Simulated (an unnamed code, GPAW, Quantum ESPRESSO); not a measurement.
# Monolayer GeS: surface electronic structure, part 3 of 9

Wanted: the bands by layer, the work function or ionisation potential, and valence spectra of monolayer GeS.

unnamed code, Quantum ESPRESSO 7.5 and GPAW 26.7.0; DFT, LDA, plane-wave PAW, default files, scalar-relativistic (the session's first sound run).

So far, gap on the k-mesh (eV): step 2 (the crystal that the slab is cut from) 0.491.

### 4. Layer-resolved bands, DOS and potential (continued)

The intensity has structure finer than the step of the table below, so its rows give means over 1 eV, whole bins alone (the curve runs from -26.5 to 1.47 eV). Peaks (eV: height): Ge K-beta valence -12.8: 27.4, -3.3: 100.0; Ge K-beta valence, E along x -12.9: 25.8, -3.5: 95.3; Ge K-beta valence, E along y -12.9: 25.8, -3.5: 95.4; Ge K-beta valence, E along z -12.8: 30.8, -2.6: 114; Ge L3-N1 -8.0: 99.9, -0.8: 48.6.

Shapes are the site's partial DOS without matrix elements, which overweights lines from ligand s bands. The intensity by emission energy less the core level's binding energy, zero at the valence-band maximum; means over each step; 7 of 10 lines; values in % of the unpolarised maximum:

| emission energy less the core level's binding energy (eV) | Ge K-beta valence | Ge K-beta valence, E along x | Ge K-beta valence, E along y | Ge K-beta valence, E along z | Ge L3-N1 | S K-beta | S K-beta, E along x |
| --- | --- | --- | --- | --- | --- | --- | --- |
| -26 | 0.843 | 0.818 | 0.818 | 0.894 | 0.378 | 0.175 | 0.164 |
| -25 | 0.962 | 0.931 | 0.932 | 1.02 | 0.430 | 0.224 | 0.206 |
| -24 | 1.09 | 1.06 | 1.06 | 1.16 | 0.492 | 0.234 | 0.217 |
| -23 | 1.25 | 1.21 | 1.21 | 1.33 | 0.570 | 0.219 | 0.208 |
| -22 | 1.46 | 1.41 | 1.41 | 1.55 | 0.671 | 0.225 | 0.216 |
| -21 | 1.74 | 1.68 | 1.68 | 1.86 | 0.806 | 0.247 | 0.238 |
| -20 | 2.13 | 2.05 | 2.05 | 2.29 | 0.992 | 0.279 | 0.269 |
| -19 | 2.71 | 2.59 | 2.60 | 2.92 | 1.27 | 0.324 | 0.310 |
| -18 | 3.60 | 3.44 | 3.44 | 3.92 | 1.70 | 0.386 | 0.366 |
| -17 | 5.12 | 4.86 | 4.87 | 5.62 | 2.49 | 0.478 | 0.446 |
| -16 | 7.95 | 7.50 | 7.52 | 8.84 | 4.22 | 0.639 | 0.578 |
| -15 | 13.4 | 12.6 | 12.7 | 14.9 | 8.71 | 1.00 | 0.855 |
| -14 | 21.5 | 20.4 | 20.4 | 23.6 | 14.8 | 1.65 | 1.37 |
| -13 | 26.9 | 25.3 | 25.3 | 30.0 | 15.3 | 1.94 | 1.64 |
| -12 | 22.8 | 21.2 | 21.3 | 25.9 | 11.4 | 1.81 | 1.61 |
| -11 | 15.3 | 14.6 | 14.6 | 16.7 | 11.1 | 2.19 | 2.07 |
| -10 | 12.0 | 12.1 | 12.1 | 11.8 | 19.7 | 3.91 | 3.72 |
| -9 | 12.7 | 13.6 | 13.6 | 10.7 | 55.1 | 10.8 | 10.2 |
| -8 | 16.5 | 18.6 | 18.6 | 12.2 | 95.8 | 19.8 | 18.1 |
| -7 | 24.5 | 28.4 | 28.4 | 16.6 | 67.1 | 17.2 | 16.0 |
| -6 | 41.4 | 48.5 | 48.5 | 27.1 | 32.7 | 19.8 | 21.4 |
| -5 | 66.2 | 73.0 | 73.1 | 52.5 | 19.5 | 31.7 | 36.2 |
| -4 | 92.4 | 91.4 | 91.5 | 94.4 | 19.3 | 63.9 | 62.9 |
| -3 | 98.1 | 90.9 | 90.9 | 112 | 19.6 | 85.3 | 83.1 |
| -2 | 84.1 | 73.8 | 73.8 | 105 | 29.6 | 82.0 | 80.9 |
| -1 | 62.5 | 53.7 | 53.5 | 80.3 | 42.8 | 58.9 | 60.2 |
| 0 | 36.2 | 30.2 | 30.2 | 48.2 | 22.3 | 25.2 | 27.2 |

Shapes are the site's partial DOS without matrix elements, which overweights lines from ligand s bands. Emission peaks, by row:

| line | energy (eV) | height (%) |
| --- | --- | --- |
| Ge K-beta valence | -12.86 | 27.45 |
| Ge K-beta valence | -3.359 | 100 |
| Ge K-beta valence, E along x | -12.91 | 25.8 |
| Ge K-beta valence, E along x | -3.559 | 95.34 |
| Ge K-beta valence, E along y | -12.91 | 25.85 |
| Ge K-beta valence, E along y | -3.559 | 95.37 |
| Ge K-beta valence, E along z | -12.81 | 30.8 |
| Ge K-beta valence, E along z | -2.659 | 114.3 |
| Ge L3-N1 | -13.46 | 16.17 |
| Ge L3-N1 | -8.009 | 100 |
| Ge L3-N1 | -4.059 | 20.15 |
| Ge L3-N1 | -0.8094 | 48.69 |
| S K-beta | -7.909 | 20.43 |
| S K-beta | -2.359 | 100 |
| S K-beta | -0.8094 | 66.52 |
| S K-beta, E along x | -8.009 | 18.62 |
| S K-beta, E along x | -2.409 | 94.58 |
| S K-beta, E along x | -0.8094 | 66.24 |
| S K-beta, E along y | -8.009 | 18.65 |
| S K-beta, E along y | -2.409 | 94.6 |
| S K-beta, E along y | -0.8094 | 66.09 |
| S K-beta, E along z | -7.809 | 24.12 |
| S K-beta, E along z | -3.559 | 82.77 |
| S K-beta, E along z | -2.359 | 111.3 |
| S K-beta, E along z | -0.8094 | 67.23 |
| S L2,3 | -12.56 | 100 |
| S L2,3 | -7.509 | 18.57 |
| S L2,3 | -5.959 | 9.885 |
| S L2,3 | -2.459 | 5.02 |
| S L2,3 | -0.7094 | 7.772 |

Table of broadened DOS, unweighted empty DOS by E, zero at the valence-band maximum; read off at these points:

E (eV), broadened DOS, unweighted empty DOS (states/eV/cell) and a bar:
```
    -0.93       0.00 
    -0.83       0.00 
    -0.63       0.00 
    -0.53       0.00 
    -0.33       0.00 
    -0.23       0.00 
    -0.03       0.00 
     0.07       0.00 
     0.27       0.00 
     0.37       0.00 
     0.57       0.01 
     0.67       0.02 
     0.87       0.10 #
     0.97       0.20 ##
     1.17       0.60 #####
     1.27       0.95 #######
     1.47       1.93 ###############
     1.57       2.39 ##################
     1.77       2.81 #####################
     1.87       2.78 #####################
     2.07       2.60 ####################
     2.17       2.52 ###################
     2.37       2.52 ###################
     2.47       2.61 ####################
     2.67       2.67 ####################
     2.77       2.56 ####################
     2.97       2.28 #################
     3.07       2.19 #################
     3.27       2.00 ###############
     3.37       1.99 ###############
     3.57       2.59 ####################
     3.67       3.15 ########################
     3.87       3.93 ##############################
     3.97       3.90 ##############################
     4.17       3.46 ##########################
     4.27       3.30 #########################
     4.47       3.18 ########################
     4.57       3.18 ########################
```

Recipe: projected DOS times atomic cross section and asymmetry factor (linear light, 30° from the polarisation), occupied states only, Fermi edge at 77 K, a Lorentzian width of 0.05 eV growing by 0.08 eV per eV of binding energy, and a resolution of 0.1 eV. Each atom is damped by exp[−depth/(λ cos θ)], θ = 0° from the normal, λ from the universal curve. Curves are cut 10 eV under the photon energy, above any shell that the free atom's threshold puts out of reach, or at the lower edge of the window: 11.2 eV at 21.2 eV, 26.6 eV at 60 eV, 26.6 eV at 1253.6 eV, 26.6 eV at 1486.7 eV and 26.6 eV at 5414.7 eV. Matrix elements of the solid and inelastic losses aren't modelled, nor non-dipole terms, which matter above 3 keV.

How the area divides among the shells (%):

| shell | 21.2 eV | 60 eV | 1253.6 eV | 1486.7 eV | 5414.7 eV |
| --- | --- | --- | --- | --- | --- |
| Ge 4s | 0.0 | 5.0 | 6.2 | 7.8 | 34.7 |
| Ge 4p | 19.3 | 0.6 | 2.9 | 3.3 | 5.8 |
| Ge 3d | 0.0 | 61.5 | 78.2 | 74.5 | 30.2 |
| S 3s | 0.0 | 12.0 | 8.0 | 9.6 | 26.1 |
| S 3p | 80.7 | 20.9 | 4.8 | 4.8 | 3.2 |

Regions along c: top from 10.4 to 13.9 Å, middle from 8.1 to 9.3 Å. The middle region lies between layers and holds no atom.

States with weight above 0.08 nearest the zero at X of the zone, within the window kept, -7.3 to 5.3 eV (levels that the program groups as degenerate share a row):

| E (eV) | weight, total | weight, top | weight, middle |
| --- | --- | --- | --- |
| -3.08 | 2.00 | 0.40 | 0.57 |
| -2.12 | 2.00 | 0.12 | 0.36 |
| -0.58 | 2.00 | 0.24 | 0.46 |
| 1.72 | 2.00 | 0.27 | 0.18 |
| 1.78 | 2.00 | 0.20 | 0.26 |
| 3.32 | 2.00 | 0.57 | 0.30 |

States with weight above 0.08 nearest the zero at Γ of the zone, within the window kept, -7.3 to 5.3 eV (levels that the program groups as degenerate share a row):

| E (eV) | weight, total | weight, top | weight, middle |
| --- | --- | --- | --- |
| -3.93 | 1.00 | 0.24 | 0.14 |
| -3.90 | 1.00 | 0.06 | 0.23 |
| -3.88 | 1.00 | 0.06 | 0.23 |
| -2.09 | 1.00 | 0.09 | 0.07 |
| -2.08 | 1.00 | 0.09 | 0.07 |
| -0.66 | 1.00 | 0.24 | 0.18 |
| 1.69 | 1.00 | 0.33 | 0.15 |
| 3.53 | 1.00 | 0.07 | 0.30 |
| 4.24 | 1.00 | 0.30 | 0.03 |
| 4.53 | 1.00 | 0.08 | 0.22 |

States with weight above 0.08 nearest the zero at Y of the zone, within the window kept, -7.3 to 5.3 eV (levels that the program groups as degenerate share a row):

| E (eV) | weight, total | weight, top | weight, middle |
| --- | --- | --- | --- |
| -3.08 | 2.00 | 0.40 | 0.57 |
| -2.11 | 2.00 | 0.12 | 0.36 |
| -0.57 | 2.00 | 0.24 | 0.46 |
| 1.73 | 2.00 | 0.27 | 0.18 |
| 1.79 | 2.00 | 0.20 | 0.26 |
| 3.32 | 2.00 | 0.57 | 0.30 |

States with weight above 0.08 nearest the zero at S of the zone, within the window kept, -7.3 to 5.3 eV (levels that the program groups as degenerate share a row):

| E (eV) | weight, total | weight, top | weight, middle |
| --- | --- | --- | --- |
| -7.16 | 2.00 | 0.26 | 0.39 |
| -6.04 | 2.00 | 0.12 | 0.50 |
| -3.91 | 2.00 | 0.22 | 0.13 |
| -2.22 | 2.00 | 0.48 | 0.45 |
| 4.22 | 2.00 | 0.55 | 0.35 |
| 4.81 | 2.00 | 0.52 | 0.60 |

The largest force component on a free atom is 0.023 eV/Å, so the atoms are at rest for these settings too.

The run (unnamed code, SCF, states at listed k-points, fields at the nuclei and DOS, LDA, GeS, 4 atoms, k-mesh 8×8×1, cutoff 420 eV) took 2.9 s on 4 threads of AMD EPYC 9R45 (Zen 5), shared host.

(Continued in part 4 of 9.)

[Logs are printed without paths, hosts, clocks, repeated set-up lines and the standing remarks that a program may print on its own settings, such as how far it seeks lower states.]

[Hosts, paths, dates, database ids (printed as entryN), source tags and the programs' standing remarks are cut or masked in the printed files.]

[Maps of the electrostatic potential energy from the unnamed code leave out the sawtooth potential of an applied field or a dipole correction, so their vacuum need not be flat; work functions include it.]
